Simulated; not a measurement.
## Sc (hcp) as a reference phase

Wanted: Sc (hcp) at rest, in the settings of the defect cells.

Program: an electronic-structure code. Level of theory: plane-wave PAW DFT, r2SCAN; relaxation of a reference phase for chemical potentials; PAW set soft_1. Results are calculated unless marked as measured.

## 1. The starting structure

Symmetry: P6_3/mmc, No. 194, hexagonal system. The conventional cell has a = 3.309 Å, b = 3.309 Å, c = 5.273 Å, α = 90.00°, β = 90.00°, γ = 120.00°. Nearest to Sc lie 12 Sc at 3.26 to 3.31 Å.

As a file:

```cif
data_structure
_symmetry_space_group_name_H-M 'P 1'
_symmetry_Int_Tables_number 1
_cell_length_a 3.3090
_cell_length_b 3.3090
_cell_length_c 5.2733
_cell_angle_alpha 90.000
_cell_angle_beta 90.000
_cell_angle_gamma 120.000
_cell_volume 50.00
loop_
_atom_site_label
_atom_site_type_symbol
_atom_site_fract_x
_atom_site_fract_y
_atom_site_fract_z
_atom_site_occupancy
Sc1 Sc 0.33333 0.66667 0.25000 1
Sc2 Sc 0.66667 0.33333 0.75000 1
```

## 2. Reference phase

Cell and atoms are relaxed together, until forces and stress fall under their thresholds.

File Sc.r2scan/input.yaml:

```yaml
crystal:
  lattice:
    - [3.309, 0.0, 0.0]
    - [-1.6545, 2.8656780611, 0.0]
    - [0.0, 0.0, 5.2733]
  atoms:
    - { symbol: Sc, position: [0.3333333333, 0.6666666667, 0.25] }
    - { symbol: Sc, position: [0.6666666667, 0.3333333333, 0.75] }
basis:
  ecutwfc: 500
  xc_grid: 2
hamiltonian:
  xc: r2scan
  pseudopotentials: { kind: paw, paw: { folder: soft_1 } }
kpoints:
  mp_grid: { grid: [13, 13, 8] }
scf:
  occupations: { method: fermi_dirac, width: 0.05 }
  max_iter: 150
output:
  forces: true
  stress: true
relax:
  f_tol: 0.01
  max_steps: 60
  cell: {}
checkpoint:
  write: "../Sc.r2scan.run"
  compress: false
  write_wavefunctions: false
  write_every: 100000
```

Started as:

```bash
> dft run input.yaml --threads 8 --pin off --max-ram 13189MiB --backend cpu --events-out ev --progress --plain --runs-dir out
```

Numbers of over 12 decimals in the logs are rounded to 6 here.

What it wrote:

```text
[... repeated set-up lines and file paths are left out, and long positions are rounded to six places ...]
Engine: dft, aarch64-unknown-linux-gnu
Pseudopotentials: kind: paw
Pseudopotential: Sc, paw, valence charge 11, recommended cutoff 500 eV (meta_gga), soft_1/Sc.paw
Functional definition: r2SCAN
  parameter k0 = 0.174
  parameter k1 = 0.065
  parameter a1 = 4.9479
  exchange = r2scan_x(k0 = k0, k1 = k1, a1 = a1)
  correlation = r2scan_c
Crystal: 2 atoms, lattice volume = 50.004 Å³
Basis set: ecut = 500 eV, 1255 PW (Γ), exchange–correlation on 50×50×80 points (8 copies of the dense FFT grid, shifted against one another)
Bands: 15, of which v1, the nominal top of the filled ones, is band 11 counted from 1 (10 counted from 0)
Symmetry: 24 space group operations
Space group: P63/mmc (ITA 194), of the structure as read, at distance tolerance 3.7e-5 Å
k-points: 105 of 1352
Non-local potential: Sc, projectors of the file, l = 0: 3, l = 1: 2, l = 2: 3, l = 3: 1
PAW form: soft (Blöchl's): semilocal exchange-correlation on the pseudo side does not see the compensation charge
PAW frozen core: Sc, regenerated for the run's functional (the file was generated under x = pbe(κ = 0.804, μ = 0.219515), c = pbe(β = 0.066725))
PAW one-centre angular grid: Sc, 590 points (default); XC on 224 Gauss nodes
Initial density: superposition of atomic densities (chi_scale 0.1, normalization cell)
Initial wavefunctions: pseudopotential atomic-orbital guess
Functional: x = r2scan, c = r2scan; τ floored in thin density (d = 2e-4 eV/Å³)
iter 1 solved again at ethr=2.74e-3 eV; its pass at ethr=3.10e-3 eV (dr2=6.03e-1 eV) is discarded
SCF iter   1: F=—  HF=-4281.204115 eV  |F-HF|=—  |Δ(HF+E_count)|=         —  Δρ=3.05e-2  dr2=6.03e-1  dr2_τ=4.91e-3  ethr=2.74e-3  ⟨swp⟩=1.0  Hψ=8951  notcnv=0
preconditioner: auto → none  [metal: Δε(μ)=0.018 eV  Ē_g=2.952 eV  σ=0.050 eV  W_gap=0.09  n_scr=8 (ndim 8)  ℏωp=12.9 eV  f_vac=0.000  D(μ)=4.00/eV (n_scr^D=42)  sad-step TF]
SCF iter   2: F=—  HF=-4281.166748 eV  |F-HF|=—  |Δ(HF+E_count)|=   3.74e-2  Δρ=1.55e-2  dr2=1.71e-1  dr2_τ=1.51e-3  ethr=2.74e-3  ⟨swp⟩=2.4  Hψ=2495  notcnv=0
SCF iter   3: F=—  HF=-4281.132547 eV  |F-HF|=—  |Δ(HF+E_count)|=   3.42e-2  Δρ=2.06e-3  dr2=1.20e-3  dr2_τ=2.98e-4  ethr=7.76e-4  ⟨swp⟩=2.9  Hψ=3050  notcnv=0
SCF iter   4: F=—  HF=-4281.134187 eV  |F-HF|=—  |Δ(HF+E_count)|=   1.64e-3  Δρ=3.16e-4  dr2=3.73e-5  dr2_τ=1.23e-6  ethr=5.44e-6  ⟨swp⟩=2.9  Hψ=3362  notcnv=0
SCF iter   5: F=—  HF=-4281.134225 eV  |F-HF|=—  |Δ(HF+E_count)|=   3.86e-5  Δρ=3.79e-5  dr2=3.11e-7  dr2_τ=3.31e-8  ethr=1.70e-7  ⟨swp⟩=3.0  Hψ=2759  notcnv=0
SCF iter   6: F=-4281.134226 eV  HF=-4281.134226 eV  |F-HF|=6.90e-9  |Δ(HF+E_count)|=   5.90e-7  Δρ=5.80e-6  dr2=1.33e-8  dr2_τ=6.93e-10  ethr=4.55e-10  ⟨swp⟩=4.0  Hψ=4674  notcnv=0
SCF 1 converged in 6 iterations: F = -4281.134226 eV  dr2 = 1.33e-8
  greatest PAW one-centre occupation: 0.998 electrons in one spin orbital (limit 2), on the Sc atom at site 1 (counted from 0), in its partial waves of l = 0
relax step   1: F+E_penalty+E_count = -4281.13422601 eV  Δ(F+E_penalty+E_count) = +0.000e0 eV  max|allowed force component| = 7.864e-17 eV/Å  Δτ_max = 0.0000 Å  P = +0.002 GPa  Ω = 50.004 Å³  (6 SCF iters, dr2 threshold 1.00e-7 eV, accepted)
[... the SCF cycles and remarks between the steps are left out from here to the last step ...]
relax step   2: F+E_penalty+E_count = -4281.13752612 eV  Δ(F+E_penalty+E_count) = -3.300e-3 eV  max|allowed force component| = 1.665e-16 eV/Å  Δτ_max = 0.0000 Å  P = -0.076 GPa  Ω = 50.009 Å³  energy of the carried Pulay correction = +8.282e-7 eV  (6 SCF iters, dr2 threshold 2.00e-7 eV, accepted)
relax step   3: F+E_penalty+E_count = -4281.13769592 eV  Δ(F+E_penalty+E_count) = -1.698e-4 eV  max|allowed force component| = 9.252e-17 eV/Å  Δτ_max = 0.0000 Å  P = +0.063 GPa  Ω = 49.870 Å³  energy of the carried Pulay correction = +5.651e-5 eV  (4 SCF iters, dr2 threshold 1.70e-7 eV, accepted)
relax step   4: F+E_penalty+E_count = -4281.13768186 eV  Δ(F+E_penalty+E_count) = +1.407e-5 eV  max|allowed force component| = 9.252e-18 eV/Å  Δτ_max = 0.0000 Å  P = -0.009 GPa  Ω = 49.936 Å³  energy of the carried Pulay correction = +3.027e-5 eV  (4 SCF iters, dr2 threshold 1.54e-8 eV, accepted)
Initial wavefunctions: pseudopotential atomic-orbital guess (no wavefunctions were taken with the density)
iter 1 solved again at ethr=2.83e-9 eV; its pass at ethr=3.10e-3 eV (dr2=6.22e-7 eV) is discarded
SCF iter   1: F=—  HF=-4281.137663 eV  |F-HF|=—  |Δ(HF+E_count)|=         —  Δρ=4.31e-5  dr2=5.99e-8  dr2_τ=5.03e-7  ethr=2.83e-9  ⟨swp⟩=3.0  Hψ=11002  notcnv=0
SCF iter   2: F=—  HF=-4281.137664 eV  |F-HF|=—  |Δ(HF+E_count)|=   1.17e-6  Δρ=2.13e-5  dr2=1.40e-8  dr2_τ=5.92e-8  ethr=2.72e-10  ⟨swp⟩=2.3  Hψ=2682  notcnv=0
SCF iter   3: F=—  HF=-4281.137664 eV  |F-HF|=—  |Δ(HF+E_count)|=   4.71e-7  Δρ=2.40e-6  dr2=1.01e-9  dr2_τ=6.29e-10  ethr=6.35e-11  ⟨swp⟩=2.0  Hψ=2765  notcnv=0
SCF iter   4: F=—  HF=-4281.137664 eV  |F-HF|=—  |Δ(HF+E_count)|=   4.25e-9  Δρ=7.35e-7  dr2=1.20e-10  dr2_τ=5.60e-11  ethr=4.58e-12  ⟨swp⟩=2.0  Hψ=2541  notcnv=0
SCF iter   5: F=-4281.137664 eV  HF=-4281.137664 eV  |F-HF|=2.73e-12  |Δ(HF+E_count)|=  5.18e-10  Δρ=1.85e-7  dr2=1.18e-11  dr2_τ=2.04e-12  ethr=1.00e-12  ⟨swp⟩=5.0  Hψ=5893  notcnv=0
SCF 5 converged in 5 iterations: F = -4281.137664 eV  dr2 = 1.18e-11
relax step   5: F+E_penalty+E_count = -4281.13766432 eV  Δ(F+E_penalty+E_count) = +1.753e-5 eV  max|allowed force component| = 3.238e-17 eV/Å  Δτ_max = 0.0000 Å  P = -0.009 GPa  Ω = 49.936 Å³  stress off target by 1.03e-2 GPa  SCF on the basis re-selected at this cell (its energy is not comparable with the rows above)  (5 SCF iters)
basis re-selected at this cell: Δ(F+E_penalty+E_count) = +1.753e-5 eV, ΔP = -0.000 GPa vs the last step (what re-selecting the basis moved, of the pressure what is left beyond the Pulay correction that the steps carried, after the strain that the cell walked [...]
SCF converged after 5 iterations
Free energy (F): -4281.137664 eV
Harris-Foulkes:  -4281.137664 eV  (|F-HF|=2.73e-12)
Internal energy: -4281.104305 eV  (E = F + TS)
E sigma→0 (E₀):  -4281.120985 eV
Entropy (-TS):   -0.033360 eV (-16.680 meV/atom)
Fermi energy:    9.008857 eV
--- Per-component energies (eV) ---
  E_band       = -366.190753
  E_kinetic    = 411.106071
  E_local      = -1699.909164  (includes V_loc(G=0)·N_el)
  E_nonlocal   = 284.998104
  E_hartree    = 604.993706
  E_xc         = -161.469376
  E_vxc        = -226.253998  (∫ρ·V_xc dr)
  E_paw        = -1999.126863  (= ΣΔE_a)
  E_vpaw       = -360.916108  (= ΣTr[D̂ρ^β])
  E_aug_tail   = 0.000043  (compensation charges beyond the density's cutoff)
  E_vtau       = 14.796735  (kinetic-family band-sum trace: ∫τ·v_τ [+ j·A + Jᵃ·Aᵃ] dr)
  E_ewald      = -1721.219842
  E_core_change = -0.476983  (= ΣΔE_core)
  E_smearing   = -0.033360  (= −TS)
  E_closure    = 0.000000  (closes the sum)
  Σ components = -4281.137664   (vs F -4281.137664, Δ=0.00e0)
--- Forces (eV/Å), atoms counted from 1 ---
  atom   1  Sc    -0.00000000     0.00000000     0.00000000
  atom   2  Sc     0.00000000    -0.00000000     0.00000000
  max |Σ_I F_I| component: 2.78e-17 eV/Å
--- Stress (GPa, compression-positive) ---
       -0.010312       0.000000       0.000000
       -0.000000      -0.010312      -0.000000
        0.000000      -0.000000      -0.006013
  P = ⅓ Tr σ = -0.0089 GPa (-0.089 kbar)
--- Relaxed structure (4 steps of the walk, 4 accepted, 1 SCFs on fresh bases) ---
  F+E_penalty+E_count = -4281.13766432 eV   max|allowed force component| = 3.238e-17 eV/Å   (the final SCF, on the basis selected at the relaxed cell)
  cell:  # Å, volume = 49.9361 Å³
    - [3.330851, 0.0, 0.0]
    - [-1.665425, 2.884601, 0.0]
    - [0.0, 0.0, 5.197248]
  atoms:
    - { symbol: Sc, position: [0.333333, 0.666667, 0.25] }
    - { symbol: Sc, position: [0.666667, 0.333333, 0.75] }
```

Run time: 5.1 s. Hardware: 8 threads of Arm Neoverse V2, shared host; peak memory 0.46 GiB.

Relaxation path:

```csv
step,energy less that of the first step (eV),largest force component (eV/Å),pressure (GPa),volume (Å³)
1,0.0000,0.0000,0.00,50.00
2,-0.0033,0.0000,-0.08,50.01
3,-0.0035,0.0000,0.06,49.87
4,-0.0035,0.0000,-0.01,49.94
5*,-0.0034,0.0000,-0.01,49.94
```

Relaxation steps marked * repeat the geometry before them on a plane-wave basis chosen anew for their cell, so energy and pressure can jump there.

Forces are held to the 24 operations that the run works with; a distortion that breaks them can't arise in this run.

```csv
"conventional cell, symmetrised",before,after,change
a (Å),3.309,3.331,+0.7 %
b (Å),3.309,3.331,+0.7 %
c (Å),5.273,5.197,-1.4 %
volume (Å³/atom),25.00,24.97,-0.1 %
```

Final coordinates:

```cif
data_structure
_symmetry_space_group_name_H-M 'P 1'
_symmetry_Int_Tables_number 1
_cell_length_a 3.3309
_cell_length_b 3.3309
_cell_length_c 5.1972
_cell_angle_alpha 90.000
_cell_angle_beta 90.000
_cell_angle_gamma 120.000
_cell_volume 49.94
loop_
_atom_site_label
_atom_site_type_symbol
_atom_site_fract_x
_atom_site_fract_y
_atom_site_fract_z
_atom_site_occupancy
Sc1 Sc 0.33333 0.66667 0.25000 1
Sc2 Sc 0.66667 0.33333 0.75000 1
```

This step gave:

```
energy per atom on the program's zero : -2140.5605 eV
```

The relaxation ends with a pressure of -0.01 GPa.

## 3. Results

| Item | Value |
| --- | --- |
| volume per atom, start and end | 25.00 and 24.97 Å³ |
| cell vectors at the end, lengths | 3.331, 3.331, 5.197 Å |

**Reading.** The cell shrank by 0.1 % in volume. The energy per atom is on the program's own zero and has a meaning only in differences between runs alike.

[Logs are printed without paths, hosts, clocks, repeated set-up lines and the standing remarks that a program may print on its own settings, such as how far it seeks lower states.]

[Elemental Th, Pa, Ac and Ra were run at their measured lattice, without relaxation.]

[Hosts, paths, dates, database ids (printed as entryN), source tags and the programs' standing remarks are cut or masked in the printed files.]
